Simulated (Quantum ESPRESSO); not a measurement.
**Energy-loss spectra of BaS at finite momentum**

What would EELS show for BaS at finite q?

Program: Quantum ESPRESSO 7.5. Level of theory: DFT, PBE, plane waves with norm-conserving potentials (PseudoDojo), scalar-relativistic, Liouville-Lanczos linear response at finite momentum transfer. Results are calculated unless marked as measured.

## 1. Starting point

The structure is cubic, space group Fm-3m (No. 225). The conventional cell has a = 6.388 Å, b = 6.388 Å, c = 6.388 Å, α = 90.00°, β = 90.00°, γ = 90.00°. Ba has 6 S at 3.19 Å nearest. Nearest to S lie 6 Ba at 3.19 Å. Farther neighbours and most contacts between anions are not listed.

## 2. Ground state

First the ground state: is it a metal or has it a gap?

This step: DFT, PBE, plane waves with norm-conserving potentials (PseudoDojo), scalar-relativistic, ground state (Quantum ESPRESSO 7.5).

scf.in reads:

```
&control
  calculation = 'scf'
  prefix = 'x'
  outdir = './tmp'
  pseudo_dir = './'
  verbosity = 'high'
/
&system
  ibrav = 0
  nat = 2
  ntyp = 2
  ecutwfc = 70
  occupations = 'smearing'
  smearing = 'fd'
  degauss = 0.003675
  nbnd = 12
/
&electrons
  conv_thr = 1e-09
  electron_maxstep = 100
/
ATOMIC_SPECIES
  Ba 1.0 Ba.upf
  S 1.0 S.upf
CELL_PARAMETERS angstrom
  0.000000000000 3.193750000000 3.193750000000
  3.193750000000 0.000000000000 3.193750000000
  3.193750000000 3.193750000000 0.000000000000
ATOMIC_POSITIONS crystal
  Ba 0.000000000000 0.000000000000 0.000000000000
  S 0.500000000000 0.500000000000 0.500000000000
K_POINTS automatic
  6 6 6 0 0 0
```

Launch:

```sh
mpirun -n 4 pw.x -nk 4 -in scf.in
```

The log of the run:

```text
for quantum simulation of materials; please cite

     using ibrav=0 with symmetry is DISCOURAGED, use correct ibrav instead

     G-vector sticks info
     --------------------
     sticks:   dense  smooth     PW     G-vecs:    dense   smooth      PW
     Sum        1405    1405    421                34717    34717    5521

     Using Slab Decomposition

     bravais-lattice index     =            0
     lattice parameter (alat)  =       8.5352  a.u.
[...]
hartree contribution      =       9.19934550 Ry
     xc contribution           =     -19.80713979 Ry
     ewald contribution        =     -62.49130840 Ry

     convergence has been achieved in   9 iterations

     XML data file, charge density, pseudopotentials, collected wavefunctions

                                        0.00s GPU  (     181 calls)

=------------------------------------------------------------------------------=
   JOB DONE.
=------------------------------------------------------------------------------=
[key lines of the parts left out:]
!    total energy              =     -78.56280627 Ry
the Fermi energy is     6.9029 ev
```

Elapsed: 4.2 s, on 4 MPI ranks of Arm Neoverse V2, shared host; peak memory 0.08 GiB.

Read-outs, printed or worked out from the files:

- total energy: -78.56 Ry
- gap on the k-mesh: 2.146 eV
- direct gap on the mesh: 2.273 eV

There is a gap, 2.15 eV on this mesh (points off the mesh can give less).

## 3. Ground state with the final occupations

With the gap or the metal settled, the ground state is repeated with the fitting occupations, and the later steps take its density.

scf.in: that of step 2 with these lines changed.

```diff
@@ -12,6 +12,3 @@
   ecutwfc = 70
-  occupations = 'smearing'
-  smearing = 'fd'
-  degauss = 0.003675
-  nbnd = 12
+  occupations = 'fixed'
 /
```

Launch:

```sh
mpirun -n 4 pw.x -nk 4 -in scf.in
```

The log of the run:

```text
[banner, memory and clock lines left out]

     using ibrav=0 with symmetry is DISCOURAGED, use correct ibrav instead

     G-vector sticks info

     bravais-lattice index     =            0
     lattice parameter (alat)  =       8.5352  a.u.
     unit-cell volume          =     439.6725 (a.u.)^3
     number of atoms/cell      =            2
     number of atomic types    =            2
     number of electrons       =        16.00
     number of Kohn-Sham states=            8
[...]
!    total energy              =     -78.56280627 Ry
     estimated scf accuracy    <          5.9E-11 Ry

     The total energy is the sum of the following terms:
     one-electron contribution =      -5.46370041 Ry
     hartree contribution      =       9.19934000 Ry
     xc contribution           =     -19.80713746 Ry
     ewald contribution        =     -62.49130840 Ry

     convergence has been achieved in  11 iterations

     XML data file, charge density, pseudopotentials, collected wavefunctions

                                        0.00s GPU  (     187 calls)
```

It took 3.6 s on 4 MPI ranks; peak memory 0.08 GiB; 14 s of CPU time.

## 4. Loss function, TDDFT

The inverse dielectric function at finite momentum is what electrons and inelastic X-rays measure.

This step: DFT, PBE, plane waves with norm-conserving potentials (PseudoDojo), scalar-relativistic, Liouville-Lanczos linear response at finite momentum transfer (Quantum ESPRESSO 7.5).

eels.in reads:

```
&lr_input
  prefix = 'x'
  outdir = './tmp'
  restart = .false.
/
&lr_control
  calculator = 'lanczos'
  itermax = 300
  q1 = 0.21565
  q2 = 0.0
  q3 = 0.0
  approximation = 'TDDFT'
  pseudo_hermitian = .true.
/
```

spectrum.in reads:

```
&lr_input
  prefix = 'x'
  outdir = './tmp'
  eels = .true.
  itermax0 = 300
  itermax = 20000
  extrapolation = 'osc'
  epsil = 0.02205
  units = 1
  start = 0.0
  end = 40
  increment = 0.08
/
```

Launch:

```sh
mpirun -n 4 turbo_eels.x -nk 4 -in eels.in
turbo_spectrum.x -in spectrum.in
```

The log of the run:

```text
[banner, memory and clock lines left out]

     IMPORTANT: XC functional enforced from input :
     Exchange-correlation= PBE
                           (   1   4   3   4   0   0   0)
     Any further DFT definition will be discarded

     G-vector sticks info

     I. Timrov, N. Vast, R. Gebauer, and S. Baroni,
     Electron energy loss and inelastic x-ray scattering cross sections
     from time-dependent density-functional perturbation theory
     Phys. Rev. B 88, 064301 (2013); ibid. 91, 139901 (2015).

     I. Timrov, N. Vast, R. Gebauer, and S. Baroni,
     to time-dependent density-functional perturbation theory
     Comp. Phys. Commun. 196, 460 (2015).

     O. Motornyi, N. Vast, I. Timrov, O. Baseggio, S. Baroni, and A. Dal Corso
     Electron energy loss spectroscopy of bulk gold with ultrasoft
     pseudopotentials and the Liouville-Lanczos method
     Phys. Rev. B  102, 035156 (2020).

     Using the TDDFT approximation

     Transferred momentum: q = (   0.21565   0.00000   0.00000  ) in units 2*pi/a

     G-vector sticks info

     bravais-lattice index     =            0
     lattice parameter (alat)  =       8.5352  a.u.
     unit-cell volume          =     439.6725 (a.u.)^3
     number of atoms/cell      =            2
     number of atomic types    =            2
     number of electrons       =        16.00
     number of Kohn-Sham states=            8
     kinetic-energy cutoff     =      70.0000  Ry
     charge density cutoff     =     280.0000  Ry
     Exchange-correlation= PBE
                           (   1   4   3   4   0   0   0)

     celldm(1)=   8.535221  celldm(2)=   0.000000  celldm(3)=   0.000000
     celldm(4)=   0.000000  celldm(5)=   0.000000  celldm(6)=   0.000000

     crystal axes: (cart. coord. in units of alat)
               a(1) = (   0.000000   0.707107   0.707107 )
               a(2) = (   0.707107   0.000000   0.707107 )
               a(3) = (   0.707107   0.707107   0.000000 )

     reciprocal axes: (cart. coord. in units 2 pi/alat)
               b(1) = ( -0.707107  0.707107  0.707107 )
               b(2) = (  0.707107 -0.707107  0.707107 )
               b(3) = (  0.707107  0.707107 -0.707107 )

     ./Ba.upf
     Pseudo is Norm-conserving + core correction, Zval = 10.0
     Generated using ONCVPSP code by D. R. Hamann
     Using radial grid of 1958 points,  6 beta functions with:
                l(1) =   0
                l(2) =   0
                l(3) =   1
                l(4) =   1
                l(5) =   2
                l(6) =   2

     ./S.upf
     Pseudo is Norm-conserving + core correction, Zval =  6.0
     Generated using ONCVPSP code by D. R. Hamann
     Using radial grid of 1146 points,  6 beta functions with:
                l(1) =   0
                l(2) =   0
                l(3) =   1
                l(4) =   1
                l(5) =   2
                l(6) =   2

     atomic species   valence    mass     pseudopotential
     Ba               10.00     1.00000     Ba( 1.00)
     S                 6.00     1.00000     S ( 1.00)

     48 Sym. Ops., with inversion, found

   Cartesian axes

     site n.     atom                  positions (alat units)
         1        Ba     tau(   1) = (   0.0000000   0.0000000   0.0000000  )
         2        S      tau(   2) = (   0.7071068   0.7071068   0.7071068  )

     number of k points=    96
                       cart. coord. in units 2pi/alat
        k(    1) = (   0.0000000   0.0000000   0.0000000), wk =   0.0092593
        k(    2) = (   0.2156500   0.0000000   0.0000000), wk =   0.0000000
        k(    3) = (   0.1178511   0.1178511  -0.1178511), wk =   0.0370370
        k(    4) = (   0.3335011   0.1178511  -0.1178511), wk =   0.0000000
        k(    5) = (   0.2357023   0.2357023  -0.2357023), wk =   0.0370370
        k(    6) = (   0.4513523   0.2357023  -0.2357023), wk =   0.0000000
        k(    7) = (  -0.3535534  -0.3535534   0.3535534), wk =   0.0370370
        k(    8) = (  -0.1379034  -0.3535534   0.3535534), wk =   0.0000000
        k(    9) = (   0.2357023   0.0000000  -0.0000000), wk =   0.0092593
        k(   10) = (   0.4513523   0.0000000  -0.0000000), wk =   0.0000000
        k(   11) = (   0.3535534   0.1178511  -0.1178511), wk =   0.0370370
        k(   12) = (   0.5692034   0.1178511  -0.1178511), wk =   0.0000000
        k(   13) = (  -0.2357023  -0.4714045   0.4714045), wk =   0.0370370
        k(   14) = (  -0.0200523  -0.4714045   0.4714045), wk =   0.0000000
        k(   15) = (  -0.1178511  -0.3535534   0.3535534), wk =   0.0370370
        k(   16) = (   0.0977989  -0.3535534   0.3535534), wk =   0.0000000
[...]
Dense  grid:    34717 G-vectors     FFT dimensions: (  45,  45,  45)

     The potential is recalculated from file :

     Starting wfcs are    9 atomic wfcs

     Band Structure Calculation
     Davidson diagonalization with overlap

     ethr =  1.00E-11,  avg # of iterations = 14.9

     End of band structure calculation

          k = 0.0000 0.0000 0.0000 (  4285 PWs)   bands (ev):

   -20.1605  -5.2017  -5.2017  -5.2017  -4.4386   5.8938   5.8938   5.8938

          k = 0.2157 0.0000 0.0000 (  4372 PWs)   bands (ev):

   -20.1480  -5.6041  -5.2427  -5.2427  -3.9854   4.9916   5.7954   5.7954

          k = 0.1179 0.1179-0.1179 (  4375 PWs)   bands (ev):

   -20.1494  -5.6546  -5.2113  -5.2113  -3.9636   5.2543   5.5613   5.5613

          k = 0.3335 0.1179-0.1179 (  4350 PWs)   bands (ev):

   -20.1298  -5.9526  -5.2760  -5.2666  -3.6605   4.5538   5.3507   5.4727

          k = 0.2357 0.2357-0.2357 (  4323 PWs)   bands (ev):

   -20.1272  -6.1535  -5.2303  -5.2303  -3.4165   4.3541   5.0475   5.0475

          k = 0.4514 0.2357-0.2357 (  4351 PWs)   bands (ev):

   -20.1138  -6.2063  -5.3134  -5.2750  -3.4088   4.3113   4.9736   5.0413

          k =-0.3536-0.3536 0.3536 (  4338 PWs)   bands (ev):

   -20.1160  -6.3411  -5.2397  -5.2397  -3.2022   3.9896   4.8360   4.8360

          k =-0.1379-0.3536 0.3536 (  4350 PWs)   bands (ev):

   -20.1163  -6.1883  -5.3447  -5.2406  -3.3906   4.2517   4.8892   5.2043

          k = 0.2357 0.0000-0.0000 (  4356 PWs)   bands (ev):

   -20.1459  -5.6430  -5.2499  -5.2499  -3.9450   4.9030   5.7835   5.7835

          k = 0.4514 0.0000-0.0000 (  4344 PWs)   bands (ev):

   -20.1193  -5.8243  -5.3378  -5.3378  -3.9383   4.7408   5.7314   5.7314

          k = 0.3536 0.1179-0.1179 (  4367 PWs)   bands (ev):

   -20.1275  -5.9636  -5.2834  -5.2778  -3.6603   4.5419   5.3469   5.4701

          k = 0.5692 0.1179-0.1179 (  4339 PWs)   bands (ev):

   -20.1073  -5.8548  -5.4559  -5.3513  -3.9389   5.0416   5.3765   5.5039

          k =-0.2357-0.4714 0.4714 (  4362 PWs)   bands (ev):

[...]
s                        frac. trans.

      isym =  1     identity

 cryst.   s( 1) = (     1          0          0      )
                  (     0          1          0      )
                  (     0          0          1      )

 cart.    s( 1) = (  1.0000000 -0.0000000  0.0000000 )
                  ( -0.0000000  1.0000000  0.0000000 )
                  ( -0.0000000  0.0000000  1.0000000 )

 cryst.   s( 2) = (    -1          0          0      )
                  (    -1          0          1      )
                  (    -1          1          0      )

 cart.    s( 2) = (  1.0000000  0.0000000 -0.0000000 )
                  ( -0.0000000 -1.0000000 -0.0000000 )
                  ( -0.0000000 -0.0000000 -1.0000000 )

 cryst.   s( 3) = (     0         -1          1      )
                  (     0          0          1      )
                  (    -1          0          1      )

 cart.    s( 3) = (  1.0000000 -0.0000000 -0.0000000 )
                  ( -0.0000000 -0.0000000  1.0000000 )
                  ( -0.0000000 -1.0000000  0.0000000 )

 cryst.   s( 4) = (     0          1         -1      )
                  (    -1          1          0      )
                  (     0          1          0      )

 cart.    s( 4) = (  1.0000000  0.0000000  0.0000000 )
                  ( -0.0000000  0.0000000 -1.0000000 )
                  ( -0.0000000  1.0000000 -0.0000000 )

 cryst.   s( 5) = (     0         -1          1      )
[...]
cart.    s( 5) = (  1.0000000 -0.0000000 -0.0000000 )
[...]
cryst.   s( 6) = (     0          1         -1      )
[...]
cart.    s( 6) = (  1.0000000  0.0000000  0.0000000 )
[...]
cryst.   s( 7) = (    -1          0          0      )
                  (    -1          1          0      )
                  (    -1          0          1      )

 cart.    s( 7) = (  1.0000000 -0.0000000  0.0000000 )
                  ( -0.0000000 -0.0000000 -1.0000000 )
                  ( -0.0000000 -1.0000000 -0.0000000 )

 cryst.   s( 8) = (     1          0          0      )
                  (     0          0          1      )
                  (     0          1          0      )

 cart.    s( 8) = (  1.0000000  0.0000000 -0.0000000 )
                  ( -0.0000000  0.0000000  1.0000000 )
                  ( -0.0000000  1.0000000  0.0000000 )

     G cutoff =  516.6874  (  34717 G-vectors)     FFT grid: ( 45, 45, 45)
     number of k points=    96
                       cart. coord. in units 2pi/a_0
[...]
k(   89) = (  -0.3535534   0.5892557  -0.1178511), wk =   0.0740741
        k(   90) = (  -0.1379034   0.5892557  -0.1178511), wk =   0.0000000
        k(   91) = (  -0.0000000  -0.2357023  -0.7071068), wk =   0.0370370
        k(   92) = (   0.2156500  -0.2357023  -0.7071068), wk =   0.0000000
        k(   93) = (   0.2357023  -0.0000000  -0.7071068), wk =   0.0185185
        k(   94) = (   0.4513523  -0.0000000  -0.7071068), wk =   0.0000000
        k(   95) = (  -0.2357023  -0.0000000   0.7071068), wk =   0.0185185
        k(   96) = (  -0.0200523  -0.0000000   0.7071068), wk =   0.0000000

     ./Ba.upf
     Pseudo is Norm-conserving + core correction, Zval = 10.0
     Generated using ONCVPSP code by D. R. Hamann
     Using radial grid of 1958 points,  6 beta functions with:
                l(1) =   0
                l(2) =   0
                l(3) =   1
                l(4) =   1
                l(5) =   2
                l(6) =   2

     ./S.upf
     Pseudo is Norm-conserving + core correction, Zval =  6.0
     Generated using ONCVPSP code by D. R. Hamann
     Using radial grid of 1146 points,  6 beta functions with:
                l(1) =   0
                l(2) =   0
                l(3) =   1
                l(4) =   1
                l(5) =   2
                l(6) =   2

     LANCZOS LINEAR-RESPONSE SPECTRUM CALCULATION

     Using the pseudo-Hermitian Lanczos algorithm

     Number of Lanczos iterations =    300

     Lanczos iteration:      1
     alpha(00000001)=  0.000000
     beta (00000001)=  0.459387
     gamma(00000001)=  0.459387
     z1=       1  0.000000000000000E+00  0.000000000000000E+00

     Lanczos iteration:      2
     alpha(00000002)=  0.000000
     beta (00000002)=  3.294746
     gamma(00000002)=  3.294746
     z1=       1  0.139430030626457E+00  0.936153765290252E-17

     Lanczos iteration:      3
     alpha(00000003)=  0.000000
     beta (00000003)= 14.725822
     gamma(00000003)= 14.725822
     z1=       1  0.000000000000000E+00  0.000000000000000E+00

     Lanczos iteration:      4
     alpha(00000004)=  0.000000
     beta (00000004)= 32.561049
     gamma(00000004)= 32.561049
     z1=       1 -0.630576050570840E-01  0.938204615810156E-15

     Lanczos iteration:      5
     alpha(00000005)=  0.000000
     beta (00000005)= 36.235959
     gamma(00000005)= 36.235959
     z1=       1  0.000000000000000E+00  0.000000000000000E+00

     Lanczos iteration:      6
     alpha(00000006)=  0.000000
     beta (00000006)= 31.501835
     gamma(00000006)= 31.501835
     z1=       1  0.725339585056724E-01 -0.213817635106807E-14

     Lanczos iteration:      7
     alpha(00000007)=  0.000000
     beta (00000007)= 36.631355
     gamma(00000007)= 36.631355
     z1=       1  0.000000000000000E+00  0.000000000000000E+00

     Lanczos iteration:      8
     alpha(00000008)=  0.000000
     beta (00000008)= 38.977536
     gamma(00000008)= 38.977536
     z1=       1 -0.681679101934922E-01  0.291732311889253E-14

     Lanczos iteration:      9
     alpha(00000009)=  0.000000
     beta (00000009)= 32.171527
     gamma(00000009)= 32.171527
     z1=       1  0.000000000000000E+00  0.000000000000000E+00

     Lanczos iteration:     10
     alpha(00000010)=  0.000000
     beta (00000010)= 39.314289
     gamma(00000010)= 39.314289
     z1=       1  0.557829172343498E-01 -0.366002398061586E-14

[... 280 further cycles ...]
     Lanczos iteration:    291
     alpha(00000291)=  0.000000
     beta (00000291)= 35.446248
     gamma(00000291)= 35.446248
     z1=       1  0.000000000000000E+00  0.000000000000000E+00

     Lanczos iteration:    292
     alpha(00000292)=  0.000000
     beta (00000292)= 35.925884
     gamma(00000292)= 35.925884
     z1=       1 -0.559033505727665E-02  0.279553412655538E-13

     Lanczos iteration:    293
     alpha(00000293)=  0.000000
     beta (00000293)= 35.441874
     gamma(00000293)= 35.441874
     z1=       1  0.000000000000000E+00  0.000000000000000E+00

     Lanczos iteration:    294
     alpha(00000294)=  0.000000
     beta (00000294)= 35.800796
     gamma(00000294)= 35.800796
     z1=       1  0.553428881353639E-02 -0.284200877575290E-13

     Lanczos iteration:    295
     alpha(00000295)=  0.000000
     beta (00000295)= 35.701870
     gamma(00000295)= 35.701870
     z1=       1  0.000000000000000E+00  0.000000000000000E+00

     Lanczos iteration:    296
     alpha(00000296)=  0.000000
     beta (00000296)= 35.656782
     gamma(00000296)= 35.656782
     z1=       1 -0.554128672225106E-02  0.291088075619440E-13

     Lanczos iteration:    297
     alpha(00000297)=  0.000000
     beta (00000297)= 35.519714
     gamma(00000297)= 35.519714
     z1=       1  0.000000000000000E+00  0.000000000000000E+00

     Lanczos iteration:    298
     alpha(00000298)=  0.000000
     beta (00000298)= 35.757050
     gamma(00000298)= 35.757050
     z1=       1  0.550450648135531E-02 -0.294725406141826E-13

     Lanczos iteration:    299
     alpha(00000299)=  0.000000
     beta (00000299)= 35.517591
     gamma(00000299)= 35.517591
     z1=       1  0.000000000000000E+00  0.000000000000000E+00

     Lanczos iteration:    300
     alpha(00000300)=  0.000000
     beta (00000300)= 35.780360
     gamma(00000300)= 35.780360
     z1=       1 -0.546408156877356E-02  0.297233408690221E-13
     End of Lanczos iterations

     Finished linear response calculation...

                                        0.00s GPU  (     150 calls)
                                        0.00s GPU  (    1800 calls)

     US routines

     EELS routines
                                        0.00s GPU  (     150 calls)
```

Run time: 1.7 min. Hardware: 4 MPI ranks; peak memory 0.15 GiB.

Read-outs, printed or worked out from the files:

* f-sum rule violated by: 10.9 %
* centre of weight of the strongest loss peak in the window: 24.77 eV

(Continued in part 2 of 2.)

[Machine, clock, banner and «Message from routine» lines are left out of the logs.]

[Logs are printed without paths, hosts, clocks, repeated set-up lines and the standing remarks that a program may print on its own settings, such as how far it seeks lower states.]

[Hosts, paths, dates, database ids (printed as entryN), source tags and the programs' standing remarks are cut or masked in the printed files.]
